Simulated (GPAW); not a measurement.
**Quasiparticle gap of Li3As (P6_3/mmc) in GPAW**

Wanted: ground state, empty states, screening and self-energy for Li3As (P6_3/mmc).

Method: LDA and many-body steps on it, plane waves, in GPAW 26.7.0.

The database entry behind the starting cell is an old determination (1937), so it need not match the best structure at ambient conditions.

**1. Starting point**

It takes space group P6_3/mmc (No. 194, hexagonal). The conventional cell has a = 4.387 Å, b = 4.387 Å, c = 7.810 Å, α = 90.00°, β = 90.00°, γ = 120.00°. Li has 3 As at 2.53 Å and 6 Li at 2.80 Å nearest. Nearest to Li lie 4 Li at 2.39 to 2.80 Å and 4 As at 2.71 to 2.80 Å. Nearest to As lie 11 Li at 2.53 to 2.80 Å. Farther neighbours are not listed.

The cell and positions come from the Crystallography Open Database and are kept as given unless a step says otherwise.

**2. Ground state**

This step: GPAW 26.7.0; DFT, LDA, plane waves, PAW.

The ground-state density comes first.

Contents of run.py:

```python
import json
import numpy as np
from gpaw.mpi import world
from ase import Atoms
from gpaw import GPAW, PW, FermiDirac

atoms = Atoms(['Li', 'Li', 'Li', 'Li', 'Li', 'Li', 'As', 'As'],
    cell=[[4.3870000000, 0.0000000000, 0.0000000000],
      [-2.1935000000, 3.7992534464, 0.0000000000],
      [0.0000000000, 0.0000000000, 7.8100000000]],
    scaled_positions=[[0.0000000000, 0.0000000000, 0.2500000000],
      [0.0000000000, 0.0000000000, 0.7500000000],
      [0.3333333333, 0.6666666667, 0.5970000000],
      [0.6666666667, 0.3333333333, 0.0970000000],
      [0.3333333333, 0.6666666667, 0.9030000000],
      [0.6666666667, 0.3333333333, 0.4030000000],
      [0.3333333333, 0.6666666667, 0.2500000000],
      [0.6666666667, 0.3333333333, 0.7500000000]],
    pbc=(True, True, True))
calc = GPAW(mode=PW(600),
    xc='LDA',
    kpts={'size': (6, 6, 4), 'gamma': True},
    occupations=FermiDirac(0.001),
    nbands=-10,
    convergence={'density': 1e-6, 'bands': -3},
    maxiter=100,
    txt='gs.txt')
atoms.calc = calc
res = {'energy': atoms.get_potential_energy()}
kpts = calc.get_ibz_k_points()
res['kpts'] = kpts
res['eigenvalues'] = [calc.get_eigenvalues(kpt=k) for k in range(len(kpts))]
res['n_electrons'] = calc.get_number_of_electrons()
calc.write('gs.gpw')

if world.rank == 0:
    with open('result.json', 'w') as f:
        json.dump(res, f, default=lambda x: x.tolist())
```

On the command line:

```bash
$ mpirun -n 4 gpaw python run.py
```

Numbers of over 12 decimals in the logs are rounded to 6 here.

Log:

```text
__  _  _
 | _ |_)|_||  |
 |__||  | ||/\| - 26.7.0

Input parameters:
  mode=PW(ecut=600.0),
  convergence={'density': 1e-06, 'bands': -3},
  kpts=MonkhorstPack(size=(6, 6, 4), gamma=True),
  maxiter=100,
  nbands=-10,
  occupations=Occupations(name='fermi-dirac', width=0.001, fixmagmom=False),
  xc=XC(name='LDA')
  [... matrices ...]
Diagonalizing LCAO Hamiltonian
Converting LCAO to pw mode

         Li

             As
       LiLi

             Li
         As

       Li    Li

Atoms  # Å, Bohr magnetons
|   | symbol |         x |        y |        z |    initial magnetic moments |
| 0 |     Li |  0.000000 | 0.000000 | 1.952500 | ( 0.0000,  0.0000,  0.0000) |
| 1 |     Li |  0.000000 | 0.000000 | 5.857500 | ( 0.0000,  0.0000,  0.0000) |
| 2 |     Li | -0.000000 | 2.532836 | 4.662570 | ( 0.0000,  0.0000,  0.0000) |
| 3 |     Li |  2.193500 | 1.266418 | 0.757570 | ( 0.0000,  0.0000,  0.0000) |
| 4 |     Li | -0.000000 | 2.532836 | 7.052430 | ( 0.0000,  0.0000,  0.0000) |
| 5 |     Li |  2.193500 | 1.266418 | 3.147430 | ( 0.0000,  0.0000,  0.0000) |
| 6 |     As | -0.000000 | 2.532836 | 1.952500 | ( 0.0000,  0.0000,  0.0000) |
| 7 |     As |  2.193500 | 1.266418 | 5.857500 | ( 0.0000,  0.0000,  0.0000) |

Unit cell  # Å
| periodic |         x |        y |        z |  lengths |     angles |
|      yes |  4.387000 | 0.000000 | 0.000000 | 4.387000 |  90.000000 |
|      yes | -2.193500 | 3.799253 | 0.000000 | 4.387000 |  90.000000 |
|      yes |  0.000000 | 0.000000 | 7.810000 | 7.810000 | 120.000000 |

Number of symmetries: 12
Symmetry operations  # r_c * U_cc + t_c -> r_c
|    | kind |            matrix            |
|  0 |  σ   |  1, 1, 0,  0,-1, 0,  0, 0, 1 |
|  1 |  S6  |  1, 1, 0, -1, 0, 0,  0, 0,-1 |
|  2 |  E   |  1, 0, 0,  0, 1, 0,  0, 0, 1 |
|  3 |  C2  |  1, 0, 0, -1,-1, 0,  0, 0,-1 |
|  4 |  C2  |  0, 1, 0,  1, 0, 0,  0, 0,-1 |
|  5 |  C3  |  0, 1, 0, -1,-1, 0,  0, 0, 1 |
|  6 |  S6  |  0,-1, 0,  1, 1, 0,  0, 0,-1 |
|  7 |  σ   |  0,-1, 0, -1, 0, 0,  0, 0, 1 |
|  8 |  σ   | -1, 0, 0,  1, 1, 0,  0, 0, 1 |
|  9 |  i   | -1, 0, 0,  0,-1, 0,  0, 0,-1 |
| 10 |  C3  | -1,-1, 0,  1, 0, 0,  0, 0, 1 |
| 11 |  C2  | -1,-1, 0,  0, 1, 0,  0, 0,-1 |

BZ-sampling:
  Number of BZ points: 144
  Number of IBZ points: 24

  Monkhorst-Pack size: [6, 6, 4]
  Monkhorst-Pack shift: [0.083333, 0.083333, 0.125]

K-points  # in reciprocal-cell coordinates
|     |                                coordinates |     weight |
|   0 | (  0.00000000,   0.00000000,   0.00000000) | 0.00694444 |
|   1 | (  0.00000000,   0.00000000,   0.25000000) | 0.01388889 |
|   2 | (  0.00000000,   0.00000000,   0.50000000) | 0.00694444 |
|   3 | (  0.16666667,   0.00000000,  -0.25000000) | 0.04166667 |
|   4 | (  0.16666667,   0.00000000,   0.00000000) | 0.04166667 |
|   5 | (  0.16666667,   0.00000000,   0.25000000) | 0.04166667 |
|   6 | (  0.16666667,   0.00000000,   0.50000000) | 0.04166667 |
|   7 | (  0.33333333,  -0.16666667,   0.00000000) | 0.04166667 |
|   8 | (  0.33333333,  -0.16666667,   0.25000000) | 0.08333333 |
|   9 | (  0.33333333,  -0.16666667,   0.50000000) | 0.04166667 |
| ... |                                            |            |
|  23 | (  0.50000000,   0.50000000,   0.50000000) | 0.02083333 |

Plane wave coefficients: 4371
Cutoff: 600.0 eV

Spin-components: 1 (collinear spins)
Bands:           18
Projectors:      28
Spin-degeneracy: 2
Datatype:        complex128

  Storage: CPU
  Wave functions: 30_032_640 bytes (7_508_160 per core)
  Projectors: 41_712_000 bytes (10_428_000 per core)
  [... matrices ...]
Parallelization:
  kpt:    4
  domain: 1
  band:   1

Density:
  Valence electrons: 16.0
  Components: 1
  Grid points: [25 25 45]
  Charge: 0.0  # |e|

Potential:
  Grid points: [25 25 45]

species:
  Li:
    name:    Lithium
    Z:       3.0
    valence: 1
    core:    2
    charge:  0.0  # [|e|]
    compensation charges:
      type: gauss
      rc: 0.33  # [Å]
      lmax: 2
    cutoffs:
      filter: 1.91  # [Å]
      core: 2.55  # [Å]
    projectors
    | kind |    occ | energy [eV] | rcut [Å] |
    |   2s |  1.000 |      -2.874 |    1.058 |
    |   2p |  0.000 |      -1.126 |    1.058 |
    |    s |        |      24.338 |    1.058 |

    Using partial waves for Li as LCAO basis

  As:
    name:    Arsenic
    Z:       33.0
    valence: 5
    core:    28
    charge:  0.0  # [|e|]
    compensation charges:
      type: gauss
      rc: 0.33  # [Å]
      lmax: 2
    cutoffs:
      filter: 1.87  # [Å]
      core: 2.96  # [Å]
    projectors
    | kind |    occ | energy [eV] | rcut [Å] |
    |   4s |  2.000 |     -14.691 |    1.058 |
    |   4p |  3.000 |      -5.342 |    1.058 |
    |    s |        |      12.520 |    1.058 |
    |    p |        |      21.869 |    1.058 |
    |    d |        |       0.000 |    1.058 |

    Using partial waves for As as LCAO basis

Reference energy: -124037.468422  # eV

eigensolver:
  PPCG
  Converge bands: -3
  niter=2

density mixing:
  MSR1-Mixer
  Pratt-step length: 0.05
  Maximum mixing coefficient: 0.75
  Old densities: 10
  SVD Regularization: 0.005
  Good broyden scale: 1.0
  Trust region scale: 1.0
  Backstep threshold: 4.0
  History deletion threshold: 6.0
  Fourier metric: weight=20.0, sigma=0.015

occupation numbers:
  Fermi-Dirac:
    width: 0.0010  # eV

poisson solver:
  ecut: 4800.0  # eV

xc functional:
  name: None

Initialization done in: 1.045 s

convergence criteria:
- Maximum integral of absolute [dens]ity change: 1e-06 electrons / valence electron
- Maximum [total energy] change in last 3 cyles: 0.0005 eV / valence electron
- Maximum integral of absolute [eigenst]ate change: 4e-08 eV^2 / valence electron
maximum number of iterations: 100

SCF iterations
|iter     |     time |      energy | eigst |  dens |
|iter:   1|  |  -29.067711 | +0.31 |       |
|iter:   2|  |  -29.040606 | -1.31 | -0.88 |
|iter:   3|  |  -28.844071 | -2.08 | -0.90 |
|iter:   4|  |  -28.833822 | -3.02 | -1.50 |
|iter:   5|  |  -28.833804 | -4.29 | -2.58 |
|iter:   6|  |  -28.833806c| -5.47 | -3.09 |
|iter:   7|  |  -28.833807c| -6.66 | -3.55 |
|iter:   8|  |  -28.833807c| -7.11 | -4.07 |
|iter:   9|  |  -28.833807c| -7.27 | -4.35 |
|iter:  10|  |  -28.833807c| -7.84c| -5.40 |
|iter:  11|  |  -28.833807c| -8.77c| -5.97 |
|iter:  12|  |  -28.833807c| -9.12c| -6.46c|

Converged in 12 steps
SCF loop duration: 6.317 s (0.526 s/step)
Energy contributions relative to reference atoms: (reference = -124037.468422)
  [... matrices ...]
Energy contributions:
  Kinetic:          35.695954
  Coulomb:         -32.413575
  Zero:             -0.072014
  External:          0.000000
  Xc:              -32.044171
  Entropy:          -0.000000
  Spinorbit:         0.000000
  ----------------------------
  Free energy:     -28.833807
  Extrapolated:    -28.833807

dipole moment: (-2.526216, -4.375534, 0.000017)  # |e|*Ang

Fermi level: 2.587
Eigenvalues  # (at kpt = [0.000, 0.000, 0.000])
| band index |      eig [eV] | occ [0-2] |
|          0 |        -7.756 |     2.000 |
|          1 |        -7.440 |     2.000 |
|          2 |        -1.107 |     2.000 |
|          3 |         1.681 |     2.000 |
|          4 |         1.681 |     2.000 |
|          5 |         1.781 |     2.000 |
|          6 |         2.095 |     2.000 |
|          7 |         2.095 |     2.000 |
|          8 |         3.831 |     0.000 |
|          9 |         5.525 |     0.000 |
|         10 |         5.624 |     0.000 |
|         11 |         5.669 |     0.000 |
|         12 |         5.669 |     0.000 |
|         13 |         6.015 |     0.000 |
|         14 |         6.015 |     0.000 |
|         15 |         7.806 |     0.000 |
|        ... |               |           |
|         17 |         7.815 |     0.000 |

Gap: 0.811 eV
Transition (v -> c):
  (s=0, k=0, n=7, [0.00, 0.00, 0.00]) -> (s=0, k=14, n=8, [0.33, 0.33, 0.00])
Direct/indirect transitions are different
Direct gap: 1.736 eV
Transition at: (s=0, k=0, n=7, [0.00, 0.00, 0.00])
# Writing to gs.gpw (mode='')
  [... matrices ...]
```

It took 8.9 s on 4 MPI ranks of Arm Neoverse V2, shared host; peak memory 0.79 GiB; 35 s of CPU time.

Numbers from this step:

- total energy: -28.83 eV
- gap: 0.8110 eV
- k of the valence top: 0, 0, 0
- k of the conduction bottom: 0.3333, 0.3333, 0
- least direct gap: 1.736 eV

The gap is indirect, with the least direct gap 0.92 eV higher.

**3. Empty states on the mesh, 3×3×2 mesh, 448 bands**

The sums over transitions need many empty states on a uniform mesh; this step solves for them.

Contents of run.py:

```python
import json
import numpy as np
from gpaw.mpi import world
from gpaw import GPAW

calc = GPAW('gs.gpw').fixed_density(kpts={'size': (3, 3, 2), 'gamma': True},
    parallel={'domain': 1, 'band': 1},
    txt='nscf.txt')
calc.diagonalize_full_hamiltonian(nbands=448)
calc.write('full.gpw', mode='all')
res = {}
kpts = calc.get_ibz_k_points()
res['kpts'] = kpts
res['eigenvalues'] = [calc.get_eigenvalues(kpt=k) for k in range(len(kpts))]
res['n_electrons'] = calc.get_number_of_electrons()

if world.rank == 0:
    with open('result.json', 'w') as f:
        json.dump(res, f, default=lambda x: x.tolist())
```

On the command line:

```bash
$ mpirun -n 4 gpaw python run.py
```

Log:

```text
Diagonalizing LCAO Hamiltonian
Converting LCAO to pw mode
convergence criteria:
- Maximum integral of absolute [eigenst]ate change: 4e-08 eV^2 / valence electron
maximum number of iterations: 100

SCF iterations
|iter     |     time |      energy | eigst |  dens |
|iter:   1|  |             | +0.33 |       |
|iter:   2|  |             | -1.60 |       |
|iter:   3|  |             | -3.06 |       |
[...]
|iter:   7|  |             | -6.17 |       |
|iter:   8|  |             | -6.83 |       |
|iter:   9|  |             | -7.74c|       |
SCF steps: 9
  __  _  _
 | _ |_)|_||  |
 |__||  | ||/\| - 26.7.0

Input parameters:
  mode=PW(ecut=600.0),
  convergence={'density': 1e-06, 'bands': -3},
  gpts=array([25, 25, 45]),
  kpts=MonkhorstPack(size=(3, 3, 2), gamma=True),
  maxiter=100,
  nbands=18,
  occupations=Occupations(name='fermi-dirac', width=0.001, fixmagmom=False),
  parallel={'domain': 1, 'band': 1},
  xc=XC(name='LDA')
Matrix size: 4345x4345
# Writing to full.gpw (mode='all')
  [... matrices ...]

timing:  # [seconds]
  Total: 120.593  # ━━━━━━━━━━━━━━━━━━━━━━━━━━━━━━━━━━━━━━━━━━━━━━━━━━━━━━━━━
```

Wall time 2.1 min (4 MPI ranks); peak memory 5.5 GiB.

Numbers from this step:

```
gap                                                           : 0.8110 eV
k of the valence top                                          : 0, 0, 0
k of the conduction bottom                                    : 0.3333, 0.3333, 0
least direct gap                                              : 1.736 eV
k points computed                                             : 6
lowest point of the top converged band, above the valence top : 121.5008 eV
```

On this mesh the gap is 0.811 eV.

**4. Screening and self-energy, 3×3×2 mesh, 203 bands, screening to 78 eV**

Now the one-shot GW correction: screening in the RPA, then the self-energy of the levels asked for.

This step: G0W0 on LDA, plane waves, PAW.

Contents of run.py:

```python
import json
import numpy as np
from gpaw.mpi import world
from gpaw.response.g0w0 import G0W0

gw = G0W0('full.gpw',
    filename='gw',
    kpts=[0, 4],
    bands=(6, 10),
    ecut=78,
    nbands=203,
    integrate_gamma='WS',
    ppa=True)
gw.calculate()
res = {mode: {k: v for k, v in r.items() if k != 'sigma_eskwn'}
       for mode, r in gw.all_results.items()}

if world.rank == 0:
    with open('result.json', 'w') as f:
        json.dump(res, f, default=lambda x: x.tolist())
```

On the command line:

```bash
$ mpirun -n 4 gpaw python run.py
```

Log:

```text
Using integrator: PointIntegrator
FrequencyGridDescriptor(from 0.000+0.000j to 0.000+27.211j eV, 2 points)
Nonperiodic BCs:  [False False False]
Using integrator: PointIntegrator
FrequencyGridDescriptor(from 0.000+0.000j to 0.000+27.211j eV, 2 points)
Nonperiodic BCs:  [False False False]
  ___  _ _ _
 |   || | | |
 | | || | | |
 |__ ||_____|
 |___|

BZ k-points: Symmetries present (total): 12

  [... matrices ...]
18 k-points: 3 x 3 x 2 Monkhorst-Pack grid + [0.000000,0.000000,1/4]
6 k-points in the irreducible part of the Brillouin zone
       k-points in crystal coordinates                weights
   0:     0.00000000    0.00000000    0.00000000          1/18
   1:     0.00000000    0.00000000    0.50000000          1/18
   2:     0.33333333    0.00000000    0.00000000          6/18
   3:     0.33333333    0.00000000    0.50000000          6/18
   4:     0.33333333    0.33333333    0.00000000          2/18
   5:     0.33333333    0.33333333    0.50000000          2/18

Distributing spins, k-points and bands (1 x 2 x 4) over 4 processes
Number of blocks: 1

Quasi particle states:
k-points (IBZ indices): [0, 4]
Band range: (6, 10)
  [... matrices ...]
Computational parameters:
Plane wave cut-off: 78 eV
Number of bands: 203
Coulomb cutoff: None
Broadening: 0.1 eV

fxc modes: GW
Kernel: RPA
Using Godby-Needs plasmon-pole approximation:
  Fitting energy: i*E0, E0 = 1.000 Hartree
Summing all q:

Calculating screened Coulomb potential
No Coulomb truncation
FrequencyGridDescriptor(from 0.000+0.000j to 0.000+27.211j eV, 2 points)
Removing empty qpoint cache files...

Calculating chi0 body with:
    Ground state adapter containing:
    Number of spins: 1
    Number of kpoints: 18
    Number of irreducible kpoints: 6
    Number of completely occupied states: 8
    Number of partially occupied states: 8
    Occupied states memory: 3.433228 M / cpu

    Linear response parametrization:
    q_c: [0.0, 0.0, 0.0]
    Number of frequency points: 2
    Planewave cutoff: 78.0
    Number of bands: 203
    Number of planewaves: 209
    Broadening (eta): 1e-06
    comm.size: 4
    kncomm.size: 4
    blockcomm.size: 1

    Memory estimate of potentially large arrays:
        chi0_wGG: 1.333038 M / cpu
Integrating chi0 body.

Symmetries of q_c:
    Direct symmetries (Uq -> q): 12
    Indirect symmetries (TUq -> q): 0
In total 12 allowed symmetries.

  [... matrices ...]
6 groups of equivalent kpoints. 66.666667% reduction.

Integral kind: response function
Integrating chi0 head and wings.

Symmetries of q_c:
    Direct symmetries (Uq -> q): 12
    Indirect symmetries (TUq -> q): 0
In total 12 allowed symmetries.

  [... matrices ...]
6 groups of equivalent kpoints. 66.666667% reduction.

Integral kind: response function wings

Calculating chi0 body with:
    Ground state adapter containing:
    Number of spins: 1
    Number of kpoints: 18
    Number of irreducible kpoints: 6
    Number of completely occupied states: 8
    Number of partially occupied states: 8
    Occupied states memory: 3.433228 M / cpu

[... the further q-points ...]

Results:
f:      Occupation numbers
eps:     KS-eigenvalues [eV]
vxc:     KS vxc [eV]
exx:     Exact exchange [eV]
sigma:   Self-energies [eV]
dsigma:  Self-energy derivatives
Z:       Renormalization factors
qp:      QP-energies [eV]

k-point 0 (0): (0.000, 0.000, 0.000)                GW
band       f     eps     vxc     exx   sigma  dsigma       Z      qp
                                                                   GW
   6   1.000   2.095 -13.042 -14.829   1.338  -0.301   0.768   1.750
   7   1.000   2.095 -13.042 -14.829   1.338  -0.301   0.768   1.750
   8   0.000   3.831  -9.913  -5.930  -3.421  -0.277   0.783   4.271
   9   0.000   5.525  -9.237  -4.578  -3.882  -0.298   0.771   6.124

k-point 1 (4): (0.333, 0.333, 0.000)                GW
band       f     eps     vxc     exx   sigma  dsigma       Z      qp
                                                                   GW
   6   1.000   0.758 -11.318 -13.489   1.546  -0.317   0.759   0.283
   7   1.000   0.758 -11.318 -13.489   1.546  -0.317   0.759   0.283
   8   0.000   2.906  -7.110  -3.645  -3.161  -0.269   0.788   3.146
   9   0.000   6.796  -9.232  -4.122  -4.291  -0.294   0.773   7.429
```

The job ended after 28 s (4 MPI ranks; peak memory 1.6 GiB; 1.9 min of CPU time).

Numbers from this step:

```
G0W0 gap on the points computed              : 1.395 eV
least direct G0W0 gap on the computed points : 2.521 eV
Z at the valence top                         : 0.7684
Z at the conduction bottom                   : 0.7883
starting gap on the mesh                     : 0.8110 eV
k of the valence top                         : 0, 0, 0
k of the conduction bottom                   : 0.3333, 0.3333, 0
```

The gap on the mesh goes from 0.81 eV to 1.40 eV, a correction of +0.58 eV.

Limits: finite bands, cutoff and mesh; no spin-orbit coupling; coarse k mesh. v1 is the top filled band, c1 the lowest empty one. Levels before and after the correction, in eV, zero at the valence-band top of each column:

```
           conduction bottom  valence top
Kohn-Sham               0.81         0.00
     G0W0               1.40         0.00
```

```
                           level  energy (eV)
Kohn-Sham                Γ v2-v1        0.000
Kohn-Sham                   Γ c1        1.736
Kohn-Sham                   Γ c2        3.430
Kohn-Sham  (0.333 0.333 0) v2-v1       -1.337
Kohn-Sham     (0.333 0.333 0) c1        0.811
Kohn-Sham     (0.333 0.333 0) c2        4.700
     G0W0                Γ v2-v1        0.000
     G0W0                   Γ c1        2.521
     G0W0                   Γ c2        4.373
     G0W0  (0.333 0.333 0) v2-v1       -1.467
     G0W0     (0.333 0.333 0) c1        1.395
     G0W0     (0.333 0.333 0) c2        5.678
```

**5. Where the time went**

Times are wall times on 4 MPI ranks of Arm Neoverse V2, shared host, good to a factor of about two.

```
                     step     time  share  memory (GiB)
             ground state    8.9 s    6 %          0.79
 empty states on the mesh  2.1 min   77 %           5.5
screening and self-energy     28 s   17 %           1.6
```

**6. What came out**

```
LDA gap              : 0.81 eV, indirect
G0W0 gap on the mesh : 1.40 eV
GW settings          : 3×3×2 mesh, 203 bands, screening to 78 eV, Godby-Needs plasmon pole
known limits         : not at the basis limit; no spin-orbit coupling; coarse k mesh
```

In words: G0W0 moves the gap on the mesh from 0.81 eV to 1.40 eV (+0.58 eV), with Z of 0.77 and 0.79 at the edges. Only 2 of the mesh's irreducible points were corrected, so a valley elsewhere could overtake. The dearest step here is «empty states on the mesh». Bands and cutoff are finite, so the gap is not at the basis limit. The miss can reach some tenths of an eV and take either sign; the mesh is an error of its own. These stock PAW sets were not made for GW; the filled d or f shell of As lies in the frozen core, which bears on start and correction. In the G0W0 run levels were corrected at 2 k points alone, so a gap called «on the mesh» is the least over those, and an edge elsewhere would be missed. The 3×3×2 mesh is coarse for this cell, which bears on the long-range parts of exchange and screening. The many-body steps are scalar-relativistic: spin-orbit coupling is not in them.

[Paths, hosts, dates, memory and timing lines, banners, echoed tables and standing remarks are left out of the program output.]

[Logs are printed without paths, hosts, clocks, repeated set-up lines and the standing remarks that a program may print on its own settings, such as how far it seeks lower states.]

[Runs of the session that timed out or met a known fault of the program may be left out.]

[Hosts, paths, dates, database ids (printed as entryN), source tags and the programs' standing remarks are cut or masked in the printed files.]
